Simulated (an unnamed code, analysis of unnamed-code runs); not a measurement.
# V_Br (+1) in a 128-atom cell of LiBr (Fm-3m), part 2 of 2

How does the lattice of LiBr (Fm-3m) respond to V_Br at charge +1, and which states lie at the filling edge? The model is a cell of 128 host atoms with 1 Br taken out.

unnamed code; plane-wave PAW DFT, PBE; relaxation and single points of a defect supercell at fixed charge in a uniform background.

So far: The structure; Relaxing the atoms, PBE.

## 3. Single point

Level of this step: plane-wave PAW DFT, PBE; single point of a charged defect supercell on the structure relaxed with PBE (unnamed code).

This run also reports how far each state near the gap is spread.

The input, qp1.point/input.yaml:

```yaml
crystal:
  checkpoint: "../qp1.relax_smeared.run"
  host: checkpoint
total_charge: 1
basis:
  ecutwfc: 420
  xc_grid: 2
hamiltonian:
  xc: pbe
kpoints:
  mp_grid: { grid: [1, 1, 1] }
scf:
  occupations: { method: fermi_dirac, width: 0.01 }
  max_iter: 80
output:
  forces: true
  eigenvalues: true
  charged_corrections:
    epsilon: 3.56
    static_epsilon: 12.63
    defect_position: [0.375, 0.375, 0.625]
  eigenstates: { localisation: true }
  populations: true
  band_densities: [{ bands: [v1, v1] }, { bands: [c1, c1] }]
  write_density: true
  write_potential: true
  volumetric_format: npy
  elf: true
checkpoint:
  read: "../qp1.relax_smeared.run"
  write: "../qp1.point.run"
  compress: false
  write_wavefunctions: false
  write_every: 100000
```

The run is started by

```
$ dft run input.yaml --threads 4 --pin off --max-ram 7536MiB --backend cpu --events-out ev --progress --plain --runs-dir out
```

Numbers of over 12 decimals in the logs are rounded to 6 here.

The log of the run:

```text
[...]
crystal.checkpoint: the structure is that of <dir>, a `relax` run, at its step 5: its result, under pbe at a charge of 1 e; 127 atoms read, 0 with a starting moment; crystal.structure_sha256 for this input is
[...]
Crystal: 127 atoms, lattice volume = 2674.915 Å³
Basis set: ecut = 420 eV, 52201 PW (Γ), exchange–correlation on 216×216×216 points (8 copies of the dense FFT grid, shifted against one another)
Bands: 443, of which v1, the nominal top of the filled ones, is band 316 counted from 1 (315 counted from 0)
Symmetry: 1 space group operations
[...]
k-points: 1
[...]
SCF iter   1: F=—  HF=-188639.679547 eV  |F-HF|=—  |Δ(HF+E_count)|=         —  Δρ=1.55e-6  dr2=5.54e-8  ethr=2.77e-11  ⟨swp⟩=4.0  Hψ=1039  notcnv=0
[...]
SCF iter   2: F=-188639.679547 eV  HF=-188639.679547 eV  |F-HF|=2.21e-8  |Δ(HF+E_count)|=   3.38e-8  Δρ=9.16e-7  dr2=2.08e-8  ethr=8.76e-12  ⟨swp⟩=7.0  Hψ=2083  notcnv=0
SCF 1 converged in 2 iterations: F = -188639.679547 eV  dr2 = 2.08e-8
[...]
SCF converged after 2 iterations
Free energy (F): -188639.679547 eV
[...]
Internal energy: -188639.679547 eV  (E = F + TS)
E sigma→0 (E₀):  -188639.679547 eV
Fermi energy:    4.246047 eV
[...]
--- Forces (eV/Å), atoms counted from 1 ---
  atom   1  Li    -0.00009610     0.00011046    -0.00040080
  atom   2  Br     0.00002853     0.00002321     0.00003740
  [... 35 atoms left out ...]
  atom  38  Br    -0.00005643    -0.00017614    -0.00020994
  [... 1 atom left out ...]
  atom  40  Br     0.00000842     0.00028676     0.00010861
  [... 5 atoms left out ...]
  atom  46  Li     0.00029988     0.00019616     0.00010005
  [... 5 atoms left out ...]
  atom  52  Li    -0.00029731     0.00022802     0.00004389
  [... 1 atom left out ...]
  atom  54  Li    -0.00030237    -0.00049682    -0.00042521
  [... 14 atoms left out ...]
  atom  69  Br    -0.00018073    -0.00015221    -0.00001034
  [... 5 atoms left out ...]
  atom  75  Br     0.00004777    -0.00013873     0.00025619
  atom  76  Li     0.00012510    -0.00015452    -0.00019186
  [... 1 atom left out ...]
  atom  78  Li    -0.00020477     0.00001339     0.00012345
  [... 5 atoms left out ...]
  atom  84  Li    -0.00007649     0.00028354    -0.00013926
  [... 43 atoms left out ...]
  max |Σ_I F_I| component: 1.02e-4 eV/Å
--- Charged-cell corrections in eV (Makov–Payne, q = +1.000 e, ε = 3.560 of the electrons, 12.630 with the ions) ---
[...]
E_corr1          = +0.420799  (monopole, q²α_M/2εL)
  F Makov-Payne    = n/a  (the rows are of the electrons' constant alone; dft place-levels tells what screens the charge)
[...]
--- Band table (eV) ---
[...]
--- Löwdin populations: 127 sites ---
  site symbol       q [e]
     0     Li      2.3751
     1     Br      7.5575
  [... 35 atoms left out ...]
    37     Br      7.5585
  [... 1 atom left out ...]
    39     Br      7.5585
  [... 5 atoms left out ...]
    45     Li      2.3622
  [... 5 atoms left out ...]
    51     Li      2.3622
  [... 1 atom left out ...]
    53     Li      2.3622
  [... 14 atoms left out ...]
    68     Br      7.5585
  [... 5 atoms left out ...]
    74     Br      7.5585
    75     Li      2.3622
  [... 1 atom left out ...]
    77     Li      2.3622
  [... 5 atoms left out ...]
    83     Li      2.3622
  [... 43 atoms left out ...]
  spilling = 0.006348 (of n_electrons = 632.000000)
--- Band densities, each state counted as filled ---
  window                                       electrons  max residual (eV)  cut levels
  bands: [v1, v1]                               2.000000             3.4e-9           1
  bands: [c1, c1]                               2.000000             1.5e-4           0
```

It took 9 s on 4 threads of AMD EPYC 9R45, shared host; peak memory 3.5 GiB; 34 s of CPU time.

From eigenstates.tsv, first k-point; energies on the run's zero. The participation number counts the atoms that a state is spread over, of 127; bands count from 0.

| spin | band | energy (eV) | occupation | participation | largest share on | share |
| --- | --- | --- | --- | --- | --- | --- |
| both | 310 | 1.797 | 2.00 | 45.1 | Br20 | 0.05 |
| both | 311 | 1.800 | 2.00 | 39.6 | Br61 | 0.07 |
| both | 312 | 1.800 | 2.00 | 39.6 | Br57 | 0.06 |
| both | 313 | 1.914 | 2.00 | 68.6 | Br32 | 0.02 |
| both | 314 | 1.914 | 2.00 | 68.6 | Br18 | 0.02 |
| both | 315 | 1.914 | 2.00 | 68.9 | Br97 | 0.02 |
| both | 316 | 6.567 | 0.00 | 39.3 | Li46 | 0.06 |
| both | 317 | 7.161 | 0.00 | 68.0 | Li46 | 0.04 |
| both | 318 | 7.564 | 0.00 | 122.8 | Li56 | 0.01 |
| both | 319 | 7.564 | 0.00 | 114.7 | Li7 | 0.01 |
| both | 320 | 7.564 | 0.00 | 118.1 | Li27 | 0.01 |

Under PBE at the zone centre alone, the highest filled state is spread over 69 of 127 atoms, and the lowest empty one, 4.65 eV above it, is spread over 39 of 127 atoms.

Löwdin populations of the atoms near the centre, and their excess over far atoms of the same element, which can also hold differences between inequivalent host sites (the log counts sites from 0):

| atom | distance from the centre (Å) | electrons | excess |
| --- | --- | --- | --- |
| Li76 | 3.06 | 2.362 | -0.012 |
| Li46 | 3.06 | 2.362 | -0.012 |
| Li78 | 3.06 | 2.362 | -0.012 |
| Li84 | 3.07 | 2.362 | -0.012 |
| Li52 | 3.07 | 2.362 | -0.012 |
| Li54 | 3.07 | 2.362 | -0.012 |
| Br38 | 3.81 | 7.559 | 0.001 |
| Br69 | 3.81 | 7.559 | 0.001 |

Smooth density of the highest filled band in the ac plane at fractional y = 0.375, through the centre, with atoms of Br within 0.45 Å of it.

Ten even steps from '0' (-0.01 × 1e-3 Å⁻³) to '9' (4.78 × 1e-3 Å⁻³), each cell a mean:
```
00000000000000000000000012110000000111100000
00112331000012332100000147864100001367752000
00133135300003540231000148614630000365157310
00025413310000231264200013645972000147757520
00001232210000011233100000135652100001466420
00000000000000000000000000000110000000001100
00011000000000000000000011100000000122100000
00135531000000000000000124542000001379741000
00123113100000000000000023212210000254134200
00012334310000000000000002334420000024567410
00000134310000000000000000124421000001366420
00000000000000000000000000000000000000001100
00121100000001110000000001100000000122100000
01478642000013442210000123343100001367752000
01377136310002540242000024204420001375157310
00136559730000122255200013542321000147757520
00001356521000000122100000122110000002465420
00000000100000000000000000000000000000001000
00111000000001110000000011110000000011100000
01366542000024753210000146664200001235652000
01487158410014970363100148605841001364168410
00148548730001353398300014754873000148735520
00001345421000012344210000134432000002443210
00000000000000000000000000000000000000000000
```
Columns run along a (15.6 Å), rows up along c (15.6 Å). Atoms in or near the plane, at fractional coordinates: Br at (0.13, 0.12), Br at (0.13, 0.38), Br at (0.13, 0.63), Br at (0.13, 0.87), Br at (0.37, 0.12), Br at (0.37, 0.38), Br at (0.37, 0.87), Br at (0.62, 0.13), Br at (0.62, 0.38), Br at (0.62, 0.63), Br at (0.62, 0.87), Br at (0.87, 0.13), Br at (0.87, 0.38), Br at (0.87, 0.63) and more.

Smooth density of the lowest empty band in the ac plane at fractional y = 0.375, through the centre, with atoms of Br within 0.45 Å of it.

Ten steps, logarithmic in the rise over the least value, from '0' (0.00 × 1e-2 Å⁻³) to '9' (1.78 × 1e-2 Å⁻³), each cell a mean:
```
66654322222234566665543211122233322111234455
55543121011001234555543102221123321012212345
44323356401104653333443203433202222023343123
22115678722442577765122211444310222102344301
22101466425677654564201221112100223321112101
32111123567888888764321112223333332222233333
43101124678999999988753001124454432101134444
55315653578999999999876246533555542034422455
66543577458999999999997547743456654145443245
56653257626899999999998754775345665423455324
45554235513678999999999875245313555542233103
34444321001356789999998875420002344443321122
22222222211112346788887643210112222222222333
21023321122104676545665336765102210133211233
21023344112322555774232147755302321144332022
22202334202444433355201014543334443213333102
33321111012445566542111111112456655432111002
23332222223344556665433222234556665543322222
22111222333222334555543200123455554432222333
21012211232201343234443103432134443123431123
32023332023211554442233203434302332045454112
33213444202332244454012221233310232124545303
45432122102444432221012332111100223221222124
55554321112445555543333333222222223322233445
```
Columns run along a (15.6 Å), rows up along c (15.6 Å). Atoms in or near the plane, at fractional coordinates: Br at (0.13, 0.12), Br at (0.13, 0.38), Br at (0.13, 0.63), Br at (0.13, 0.87), Br at (0.37, 0.12), Br at (0.37, 0.38), Br at (0.37, 0.87), Br at (0.62, 0.13), Br at (0.62, 0.38), Br at (0.62, 0.63), Br at (0.62, 0.87), Br at (0.87, 0.13), Br at (0.87, 0.38), Br at (0.87, 0.63) and more.

ELF in the ac plane at fractional y = 0.375, through the centre, with atoms of Br within 0.45 Å of it. It is the smooth field of the valence electrons, not physical close to the nuclei.

Values, 13 rows by 16 columns, each cell a mean:
```
0.41 0.70 0.44 0.09 0.45 0.70 0.42 0.08 0.49 0.73 0.45 0.09 0.47 0.73 0.46 0.09
0.38 0.63 0.42 0.54 0.43 0.57 0.48 0.49 0.42 0.57 0.46 0.52 0.40 0.59 0.44 0.54
0.09 0.43 0.72 0.76 0.19 0.56 0.77 0.66 0.09 0.44 0.74 0.64 0.10 0.43 0.73 0.66
0.31 0.56 0.33 0.21 0.08 0.04 0.19 0.12 0.38 0.54 0.28 0.09 0.35 0.55 0.30 0.10
0.45 0.65 0.52 0.57 0.07 0.00 0.00 0.08 0.68 0.55 0.61 0.35 0.52 0.60 0.57 0.41
0.12 0.57 0.68 0.75 0.16 0.01 0.00 0.01 0.20 0.62 0.71 0.65 0.14 0.60 0.69 0.71
0.22 0.37 0.27 0.19 0.24 0.51 0.27 0.09 0.46 0.40 0.28 0.17 0.23 0.36 0.27 0.18
0.56 0.68 0.65 0.27 0.55 0.65 0.65 0.30 0.62 0.61 0.65 0.25 0.57 0.67 0.65 0.26
0.20 0.67 0.57 0.70 0.20 0.66 0.60 0.70 0.21 0.66 0.63 0.65 0.22 0.66 0.57 0.69
0.12 0.24 0.39 0.33 0.12 0.23 0.35 0.29 0.13 0.24 0.36 0.27 0.13 0.24 0.39 0.33
0.55 0.76 0.62 0.16 0.55 0.76 0.63 0.16 0.57 0.75 0.63 0.16 0.57 0.76 0.62 0.15
0.30 0.63 0.45 0.63 0.31 0.63 0.46 0.63 0.30 0.63 0.47 0.62 0.31 0.63 0.46 0.63
0.08 0.27 0.60 0.52 0.08 0.27 0.60 0.50 0.08 0.27 0.58 0.49 0.08 0.27 0.59 0.52
```
Columns run along a (15.6 Å), rows up along c (15.6 Å). Atoms in or near the plane, at fractional coordinates: Br at (0.13, 0.12), Br at (0.13, 0.38), Br at (0.13, 0.63), Br at (0.13, 0.87), Br at (0.37, 0.12), Br at (0.37, 0.38), Br at (0.37, 0.87), Br at (0.62, 0.13), Br at (0.62, 0.38), Br at (0.62, 0.63), Br at (0.62, 0.87), Br at (0.87, 0.13), Br at (0.87, 0.38), Br at (0.87, 0.63) and more.

From the caveats of place-levels on the PBE run of this state at the zone centre alone, each cut to its opening words:

- charge +1: its only k-point is the zone centre, where a defect's energies can be off by tenths of an eV or more

## 4. Summary of results

| Item | Value |
| --- | --- |
| charge | +1 |
| total moment | none, the run has no spin polarisation |
| energy gained in the first finished relaxation of this state as set up | 1.09 eV, from the randomly displaced start |
| largest displacement from the ideal sites | 0.31 Å |
| atoms nearest to the centre | Li 3.06, Li 3.06, Li 3.06, Li 3.07, Li 3.07, Li 3.07 Å |
| correction by place-levels, image charge and alignment (PBE) | 0.01 eV |
| highest filled state at the first k-point | spread over 69 of 127 atoms |
| lowest empty state at the first k-point | 4.65 eV above it, spread over 39 of 127 atoms |

At charge +1 the cell relaxes by 1.09 eV from its start (a figure that depends in part on that start) in its first finished relaxation; after the last one (PBE) atoms stand up to 0.31 Å from the ideal sites; at the first k-point the highest filled state is spread over 69 of 127 atoms and the lowest empty one lies 4.65 eV above it. place-levels (PBE) holds charge +1 at 0 μB, and puts (+1/0) at 3.95 eV above the valence top, with a gap of 4.91 eV. The energy fell by 1.092 eV from the randomly displaced start; against the sites as typed, Li54 ends farthest off, by 0.31 Å. Against a neutral run at the same places, place-levels reads the difference in charge as narrow (1.84 Å where it is widest against the cell, wide from 2.20 Å); the carrier so read can be that of either run. Limits: PBE makes the gap too small and tends to spread out bound carriers.

[Logs are printed without paths, hosts, clocks, repeated set-up lines and the standing remarks that a program may print on its own settings, such as how far it seeks lower states.]

[Hosts, paths, dates, database ids (printed as entryN), source tags and the programs' standing remarks are cut or masked in the printed files.]

[A defect's name tells the site on which it was built; relaxed atoms can leave that site.]

[For some hosts the program warned that the k-mesh of the response run may be too coarse for force constants and the static dielectric constant; such warnings are not shown here.]
